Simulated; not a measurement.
# Vibrations at H_i in K2TiF6 (P-3m1)

Aim: the vibrational modes that H_i brings to K2TiF6 (P-3m1) at charge +1. Model: a cell of 54 host atoms with 1 H put in, relaxed beforehand.

Program: an electronic-structure code. Level of theory: plane-wave PAW DFT, r2SCAN; finite-displacement force constants among the atoms nearest to a defect, the others at rest. Results are calculated unless marked as measured.

**1. The structure**

The cell holds 55 atoms: 12 K, 6 Ti, 36 F and 1 H. Its edges and angles: a = 9.874 Å, b = 9.874 Å, c = 9.207 Å, α = 90.0°, β = 90.0°, γ = 120.0°. It derives from K2TiF6 (space group P-3m1). Nearest the centre at fractional (0.667, 0.576, 0.326): F15 at 0.80 Å, H55 at 1.06 Å, F11 at 2.06 Å, K6 at 2.10 Å, F18 at 2.36 Å, F23 at 2.88 Å, F21 at 2.89 Å, Ti36 at 2.92 Å. The cell carries charge +1.

The cell's shortest repeat is 9.2 Å.

**2. Vibrational modes, charge +1**

Displacing only the atoms next to the defect is far cheaper than the whole cell and serves for modes that stay there; each atom costs up to six self-consistent solves.

The 5 atoms nearest to the defect's starting centre are displaced in turn, the others stay at rest.

phon.qp1/input.yaml

```yaml
crystal:
  lattice:
    - [8.55128666, 4.93708766, 0.0]
    - [-8.55128666, 4.93708766, 0.0]
    - [0.0, 0.0, 9.20668918]
  atoms:
    - { symbol: K, position: [0.00469693408, 0.67258323673, 0.34247177589] }
    - { symbol: K, position: [0.31329075618, 0.3127352201, 0.34080800107] }
    - { symbol: K, position: [0.67308996499, 0.00049814579, 0.34168099696] }
    - { symbol: K, position: [0.00123867199, 0.33541982151, 0.14507316683] }
    - { symbol: K, position: [0.33676967021, -0.00012718517, 0.14516310127] }
    - { symbol: K, position: [0.67405379823, 0.67314977629, 0.12021297282] }
    - { symbol: Ti, position: [0.00490739265, 0.00336824702, -0.0016270315] }
    - { symbol: Ti, position: [0.33483710168, 0.66708021987, -0.00073704721] }
    - { symbol: Ti, position: [0.66853924882, 0.33372783825, -0.00135644596] }
    - { symbol: F, position: [0.15541044806, -0.00515165521, 0.38583737676] }
    - { symbol: F, position: [0.50922972532, 0.64289866489, 0.39135098579] }
    - { symbol: F, position: [0.81615710839, 0.35125052657, 0.37898441747] }
    - { symbol: F, position: [-0.00414398435, 0.15404439401, 0.38592027415] }
    - { symbol: F, position: [0.35220355569, 0.81580250795, 0.37918169278] }
    - { symbol: F, position: [0.64501880412, 0.51103547737, 0.38669370785] }
    - { symbol: F, position: [0.18693777836, 0.50641147044, 0.38595893372] }
    - { symbol: F, position: [0.50821376072, 0.18636635862, 0.38634590878] }
    - { symbol: F, position: [0.84032728365, 0.839017318, 0.38688528066] }
    - { symbol: F, position: [0.16202319781, 0.1605154017, 0.11065886113] }
    - { symbol: F, position: [0.4950539627, 0.82459396691, 0.11085916598] }
    - { symbol: F, position: [0.82587380189, 0.49359090065, 0.11046748504] }
    - { symbol: F, position: [0.17858427317, 0.66891395787, 0.11246796665] }
    - { symbol: F, position: [0.51154118928, 0.3338512805, 0.11181305603] }
    - { symbol: F, position: [0.84656934531, 0.00269808016, 0.11099432539] }
    - { symbol: F, position: [0.00415348562, 0.845137907, 0.11106992937] }
    - { symbol: F, position: [0.33551017168, 0.51027192603, 0.11232472869] }
    - { symbol: F, position: [0.67018013099, 0.17713411913, 0.1115768235] }
    - { symbol: K, position: [0.00292517011, 0.66767899105, 0.85410076129] }
    - { symbol: K, position: [0.33477754206, 0.33335775155, 0.85322397394] }
    - { symbol: K, position: [0.66903245638, 0.00115162976, 0.85494927747] }
    - { symbol: K, position: [0.00438338822, 0.32853186238, 0.65495333541] }
    - { symbol: K, position: [0.32795631101, -0.00084390699, 0.65455078402] }
    - { symbol: K, position: [0.67633291669, 0.67621439481, 0.67047973739] }
    - { symbol: Ti, position: [-0.00193186946, -0.00322191808, 0.49983052074] }
    - { symbol: Ti, position: [0.3353586082, 0.6613557852, 0.50487793173] }
    - { symbol: Ti, position: [0.66289089731, 0.33160577523, 0.50677248323] }
    - { symbol: F, position: [0.16124866076, 0.00200469721, 0.88487956769] }
    - { symbol: F, position: [0.49271465194, 0.66683846428, 0.88564131943] }
    - { symbol: F, position: [0.82590575463, 0.33546672735, 0.88285196481] }
    - { symbol: F, position: [0.00356181825, 0.15982832472, 0.88498869698] }
    - { symbol: F, position: [0.33634896942, 0.82453692652, 0.88387682625] }
    - { symbol: F, position: [0.6681415039, 0.49160324394, 0.88509570006] }
    - { symbol: F, position: [0.17741883019, 0.51060741668, 0.88514045595] }
    - { symbol: F, position: [0.51233115726, 0.17681901771, 0.88366082383] }
    - { symbol: F, position: [0.84573686766, 0.84430489239, 0.88669403486] }
    - { symbol: F, position: [0.15835627374, 0.15676314297, 0.60914219491] }
    - { symbol: F, position: [0.5014949903, 0.81916420651, 0.60649870281] }
    - { symbol: F, position: [0.81927724599, 0.50129245467, 0.60492266442] }
    - { symbol: F, position: [0.18247839966, 0.6684579111, 0.60921653989] }
    - { symbol: F, position: [0.50899151442, 0.3390195453, 0.61394415368] }
    - { symbol: F, position: [0.84325564555, -0.0002048191, 0.61444874375] }
    - { symbol: F, position: [0.00078731813, 0.84176464475, 0.61437009822] }
    - { symbol: F, position: [0.33727735981, 0.50698434915, 0.61677365129] }
    - { symbol: F, position: [0.67023362454, 0.18030983227, 0.61088298958] }
    - { symbol: H, position: [0.58183026758, 0.57541431505, 0.39576357735] }
  host:
    repeats: [1, 1, 2]
    atoms:
      - { symbol: K, position: [0.0, 0.66666667, 0.70027265] }
      - { symbol: K, position: [0.33333333, 0.33333333, 0.70027265] }
      # ... 25 more atoms of the perfect host
total_charge: 1
basis:
  ecutwfc: 500
  xc_grid: 2
hamiltonian:
  xc: r2scan
kpoints:
  mp_grid: { grid: [1, 1, 1] }
scf:
  occupations: { method: fermi_dirac, width: 0.01 }
  max_iter: 60
output: {}
checkpoint:
  read: "../qp1.relax_smeared.run"
  write: "../phon.qp1.run"
  compress: false
  write_wavefunctions: false
  write_every: 100000
phonons:
  supercell: [1, 1, 1]
  displaced_sites: [5, 10, 14, 17, 54]
```

Launch:

```bash
dft run input.yaml --threads 4 --pin off --max-ram 7536MiB --backend cpu --events-out ev --progress --plain --runs-dir out
```

Numbers of over 12 decimals in the logs are rounded to 6 here.

The program printed:

```text
[... repeated set-up lines and file paths are left out, and long positions are rounded to six places ...]
Warning: basis.xc_grid 2: finite-displacement phonons take 5 at the least, and a number is run as typed, so the frequencies can be off [figures from the program's tests cut]
Engine: dft, aarch64-unknown-linux-gnu
Pseudopotentials: kind: paw
Pseudopotential: K, paw, valence charge 9, recommended cutoff 500 eV (meta_gga), K.paw
Pseudopotential: Ti, paw, valence charge 12, recommended cutoff 500 eV (meta_gga), Ti.paw
Pseudopotential: F, paw, valence charge 7, recommended cutoff 500 eV (meta_gga), F.paw
Pseudopotential: H, paw, valence charge 1, recommended cutoff 500 eV (meta_gga), H.paw
Functional definition: r2SCAN
  parameter k0 = 0.174
  parameter k1 = 0.065
  parameter a1 = 4.9479
  exchange = r2scan_x(k0 = k0, k1 = k1, a1 = a1)
  correlation = r2scan_c
Crystal: 55 atoms, lattice volume = 777.384 Å³
Basis set: ecut = 500 eV, 19725 PW (Γ), exchange–correlation on 150×150×144 points (8 copies of the dense FFT grid, shifted against one another)
Bands: 271, of which v1, the nominal top of the filled ones, is band 216 counted from 1 (215 counted from 0)
Symmetry: 1 space group operations
k-points: 1
Non-local potential: K, projectors of the file, l = 0: 3, l = 1: 2, l = 2: 2
Non-local potential: Ti, projectors of the file, l = 0: 3, l = 1: 2, l = 2: 3, l = 3: 1
Non-local potential: F, projectors of the file, l = 0: 2, l = 1: 2, l = 2: 1
Non-local potential: H, projectors of the file, l = 0: 2, l = 1: 1
PAW form: soft (Blöchl's): semilocal exchange-correlation on the pseudo side does not see the compensation charge
PAW frozen core: K, regenerated for the run's functional (the file was generated under x = pbe(κ = 0.804, μ = 0.219515), c = pbe(β = 0.066725))
PAW frozen core: Ti, regenerated for the run's functional (the file was generated under x = pbe(κ = 0.804, μ = 0.219515), c = pbe(β = 0.066725))
PAW frozen core: F, regenerated for the run's functional (the file was generated under x = pbe(κ = 0.804, μ = 0.219515), c = pbe(β = 0.066725))
PAW one-centre angular grid: K, 302 points (default); XC on 160 Gauss nodes
PAW one-centre angular grid: Ti, 590 points (default); XC on 160 Gauss nodes
PAW one-centre angular grid: F, 302 points (default); XC on 160 Gauss nodes
PAW one-centre angular grid: H, 302 points (default); XC on 160 Gauss nodes
Initial density: read from a saved state, or passed on in memory by an earlier SCF of this step, an earlier step, the calling program or the single point that the run made first
Stability of the state it starts from, as read at its close in the unpolarized treatment: not read negative (Ritz values of 1 − χ₀K, real part plus size of imaginary part, from 1.1 to 1.7, by its mixing steps under no symmetry)
Initial wavefunctions: those read from a saved state, or passed on in memory by an earlier step or the calling program
Functional: x = r2scan, c = r2scan; τ floored in thin density (d = 2e-4 eV/Å³)
iter 1 solved again at ethr=4.33e-12 eV; its pass at ethr=3.10e-3 eV (dr2=1.87e-8 eV) is discarded
SCF iter   1: F=—  HF=-62794.365038 eV  |F-HF|=—  |Δ(HF+E_count)|=         —  Δρ=1.34e-6  dr2=1.87e-8  dr2_τ=2.10e-9  ethr=4.33e-12  ⟨swp⟩=2.0  Hψ=758  notcnv=0
preconditioner: auto → Resta (q_TF=auto, 2.474 Å⁻¹)  ε∞=3.3  [insulator: Δε(μ)=5.120 eV  Ē_g=17.028 eV  σ=0.010 eV  W_gap=1.00  n_scr=198 (ndim 8)  ℏωp=26.1 eV  f_vac=0.087  D(μ)=0.00/eV (n_scr^D=0)  ε∞_Penn≈3.3]
SCF iter   2: F=—  HF=-62794.365038 eV  |F-HF|=—  |Δ(HF+E_count)|=   1.22e-9  Δρ=7.88e-7  dr2=7.58e-9  dr2_τ=6.54e-10  ethr=4.33e-12  ⟨swp⟩=2.0  Hψ=467  notcnv=0
SCF iter   3: F=—  HF=-62794.365038 eV  |F-HF|=—  |Δ(HF+E_count)|=  7.28e-11  Δρ=4.51e-7  dr2=3.26e-9  dr2_τ=1.35e-10  ethr=1.76e-12  ⟨swp⟩=2.0  Hψ=384  notcnv=0
[...]
SCF 7 converged in 9 iterations: F = -62794.365022 eV  dr2 = 1.75e-12
[...]
SCF 8 converged in 5 iterations: F = -62794.365023 eV  dr2 = 4.08e-12
[...]
SCF 9 converged in 10 iterations: F = -62794.365015 eV  dr2 = 3.60e-12
[...]
SCF 10 converged in 5 iterations: F = -62794.365014 eV  dr2 = 1.54e-12
[...]
SCF 11 converged in 9 iterations: F = -62794.365022 eV  dr2 = 9.36e-13
[...]
SCF 12 converged in 4 iterations: F = -62794.365024 eV  dr2 = 3.00e-12
[...]
SCF 13 converged in 8 iterations: F = -62794.365021 eV  dr2 = 3.89e-12
[...]
SCF 14 converged in 4 iterations: F = -62794.365019 eV  dr2 = 3.59e-12
[...]
SCF 28 converged in 4 iterations: F = -62794.365029 eV  dr2 = 4.31e-12
[...]
SCF 29 converged in 9 iterations: F = -62794.365001 eV  dr2 = 3.56e-12
[...]
SCF 30 converged in 5 iterations: F = -62794.365001 eV  dr2 = 3.07e-12
[...]
SCF 31 converged in 9 iterations: F = -62794.365015 eV  dr2 = 2.30e-12
[...]
SCF 32 converged in 4 iterations: F = -62794.365016 eV  dr2 = 5.83e-12
SCF converged after 2 iterations
Free energy (F): -62794.365038 eV
Harris-Foulkes:  -62794.365038 eV  (|F-HF|=3.64e-11)
Internal energy: -62794.365038 eV  (E = F + TS)
E sigma→0 (E₀):  -62794.365038 eV
Fermi energy:    3.816710 eV
--- Per-component energies (eV) ---
  E_band       = -4416.462267
  E_kinetic    = 12181.884295
  E_local      = -36284.267390  (includes V_loc(G=0)·N_el)
  E_nonlocal   = 2766.756273
  E_hartree    = 13751.701817
  E_xc         = -5038.956851
  E_vxc        = -7250.369296  (∫ρ·V_xc dr)
  E_paw        = -23075.809892  (= ΣΔE_a)
  E_vpaw       = -3835.666222  (= ΣTr[D̂ρ^β])
  E_aug_tail   = 0.036860  (compensation charges beyond the density's cutoff)
  E_vtau       = 501.759579  (kinetic-family band-sum trace: ∫τ·v_τ [+ j·A + Jᵃ·Aᵃ] dr)
  E_ewald      = -27090.705091
  E_core_change = -5.005059  (= ΣΔE_core)
  E_smearing   = -0.000000  (= −TS)
  E_closure    = -0.000000  (closes the sum)
  E_deformation_potential = 13.393320  (in the stress; not in F)
  Σ components = -62794.365038   (vs F -62794.365038, Δ=0.00e0)
--- Forces (eV/Å), atoms counted from 1 ---
  atom   1  K     -0.00001125    -0.00016373     0.00013725
  atom   2  K      0.00006733    -0.00023304    -0.00012668
  [... 3 atoms left out ...]
  atom   6  K      0.00035201     0.00016128    -0.00029070
  [... 4 atoms left out ...]
  atom  11  F      0.00037832     0.00026086    -0.00020444
  [... 3 atoms left out ...]
  atom  15  F      0.00038844     0.00003443     0.00009862
  [... 2 atoms left out ...]
  atom  18  F     -0.00015877     0.00014992    -0.00007492
  [... 2 atoms left out ...]
  atom  21  F     -0.00000810     0.00006327    -0.00003072
  [... 1 atom left out ...]
  atom  23  F     -0.00001511    -0.00000880     0.00001108
  [... 12 atoms left out ...]
  atom  36  Ti     0.00005755     0.00051729     0.00005070
  [... 18 atoms left out ...]
  atom  55  H      0.00040009    -0.00042808     0.00047848
  max |Σ_I F_I| component: 2.95e-3 eV/Å
--- Band table (eV) ---
  k-point 0: bands = ["-56.4693", "-56.3930", "-55.9835", "-55.9798", [... 263 left out ...] "13.7055", "13.7237", "13.7507", "13.9745"]
--- Phonons: 30 displaced members + reference (amplitude 0.0025 Å, Σ member SCF iterations 205) ---
  symmetry images taken by strict's conditions (phonons.symmetry_images: auto; settled by no image being taken that strict refuses)
  force constants formed among 5 of 55 sites (K 5, F 10, F 14, F 17, H 54); the other 50 at rest. The modes move the named sites alone.
  the frequencies, the zero-point energy and the sums are of the block with the acoustic sum rule laid on its rows. Row sums over every site: 7.3e-2 eV/Å² at the most
  transpose residual: 1.2e-4 eV/Å²
  largest component of a force at the reference: 4.8e-4 eV/Å on a named site, 7.3e-4 eV/Å on a site at rest
  frequencies among the named sites at Γ of the cell (cm⁻¹): 121.65 131.02 141.61 166.49 171.92 180.42 206.91 213.93 236.82 263.80 484.76 608.49 1167.96 1257.62 1485.35
  unstable modes among the named sites: 0
  frequencies as built, with no sum rule (cm⁻¹): 120.93 129.08 141.25 166.44 172.02 180.16 206.88 213.66 236.86 263.76 484.69 608.48 1168.07 1257.60 1485.25
  zero-point energy: 0.423949 eV/cell   skipped modes (ω ≤ 0): 0
  not written: the harmonic force-constant file, the file of eigenvectors (these modes' are written with the force constants), the density of states and the dispersion, which are of every site
```

Elapsed: 4 min, on 4 threads of Arm Neoverse V2, shared host; peak memory 1.4 GiB.

In the SCF lines HF is the Harris–Foulkes energy and dr2 the Hartree energy of the density residual, in eV; the loop may stop once dr2 is under the threshold and the program's other checks hold. Hψ counts applications of the Hamiltonian.

Frequencies (cm⁻¹): 122, 131, 142, 166, 172, 180, 207, 214, 237, 264, 485, 608, 1168, 1258, 1485.

The highest modes, neighbours within 0.3 cm⁻¹ together, with the atoms that hold the largest share of the mass-weighted motion:

| mode (cm⁻¹) | modes | mostly on | share |
| --- | --- | --- | --- |
| 1485 | 1 | H55 | 0.95 |
| 1258 | 1 | H55 | 0.98 |
| 1168 | 1 | H55 | 0.98 |
| 608 | 1 | 2 F atoms | 0.96 |
| 485 | 1 | F18 | 0.99 |
| 264 | 1 | F11 | 0.86 |
| 237 | 1 | F15 | 0.84 |
| 214 | 1 | F18 | 0.86 |
| 207 | 1 | 3 F atoms | 0.99 |
| 180 | 1 | 2 F atoms | 0.96 |
| 172 | 1 | F15 | 0.81 |
| 166 | 1 | 2 F atoms | 0.98 |

Displacements in the mode at 1485 cm⁻¹, the longest set to 1:

```csv
atom,x,y,z
H55,-0.97,0.04,0.25
F15,0.05,0.01,-0.02
```

The same force constants with one atom's mass changed (harmonic; one of equivalent atoms and modes; a selection: the three modes with most weight on each atom were tried, and rows pass where the shift fits the atom's share). 0.113 u is the muon, whose zero-point motion makes the harmonic value poor.

| atom | mass (u) | new mass (u) | mode (cm⁻¹) | with the new mass (cm⁻¹) | old over new |
| --- | --- | --- | --- | --- | --- |
| H55 | 1.008 | 0.113 | 1485 | 4331 | 0.343 |
| H55 | 1.008 | 0.113 | 1258 | 3714 | 0.339 |
| H55 | 1.008 | 0.113 | 1168 | 3446 | 0.339 |
| H55 | 1.008 | 2.014 | 1485 | 1083 | 1.372 |
| H55 | 1.008 | 2.014 | 1258 | 900 | 1.397 |
| H55 | 1.008 | 2.014 | 1168 | 836 | 1.397 |
| H55 | 1.008 | 3.016 | 1485 | 918 | 1.618 |
| H55 | 1.008 | 3.016 | 1258 | 745 | 1.689 |
| H55 | 1.008 | 3.016 | 1168 | 692 | 1.688 |

**3. What came out**

| Quantity | Value |
| --- | --- |
| atoms displaced | 5 |
| highest modes | 1485, 1258, 1168, 608 cm⁻¹ |
| highest mode lies on | H55, share 0.95 |

The highest mode among the displaced atoms lies at 1485 cm⁻¹, with a share of 0.95 on H55. More than 3 % above the host's highest zone-centre mode (662 cm⁻¹, from a linear-response run of the host's unit cell, which may be at another functional or a lower cutoff, so it is good to some per cent) lie 1485 cm⁻¹ (H55), 1258 cm⁻¹ (H55), 1168 cm⁻¹ (H55). A mode above the host's spectrum can't spread into the crystal, and holding atoms can only lower the highest mode, so that one is local unless the host has higher modes off the zone centre. In the relaxed cell the nearest neighbours of H55 are F15 at 1.09 Å, F11 at 1.20 Å and F18 at 2.58 Å. Deuterium moves the 1485 cm⁻¹ mode to 1083 cm⁻¹, a ratio of 1.372 against √2 = 1.414 for a hydrogen on a fixed wall. Limits: harmonic modes at zero temperature, the far atoms held, one cell of 55 atoms sampled at the zone centre, and r2SCAN's own bond lengths, which move frequencies by a few per cent. The run warns that the grid of the exchange–correlation energy is coarse for finite displacements.

[Logs are printed without paths, hosts, clocks, repeated set-up lines and the standing remarks that a program may print on its own settings, such as how far it seeks lower states.]

[Hosts, paths, dates, database ids (printed as entryN), source tags and the programs' standing remarks are cut or masked in the printed files.]

[For some hosts the program warned that the k-mesh of the response run may be too coarse for force constants and the static dielectric constant; such warnings are not shown here.]
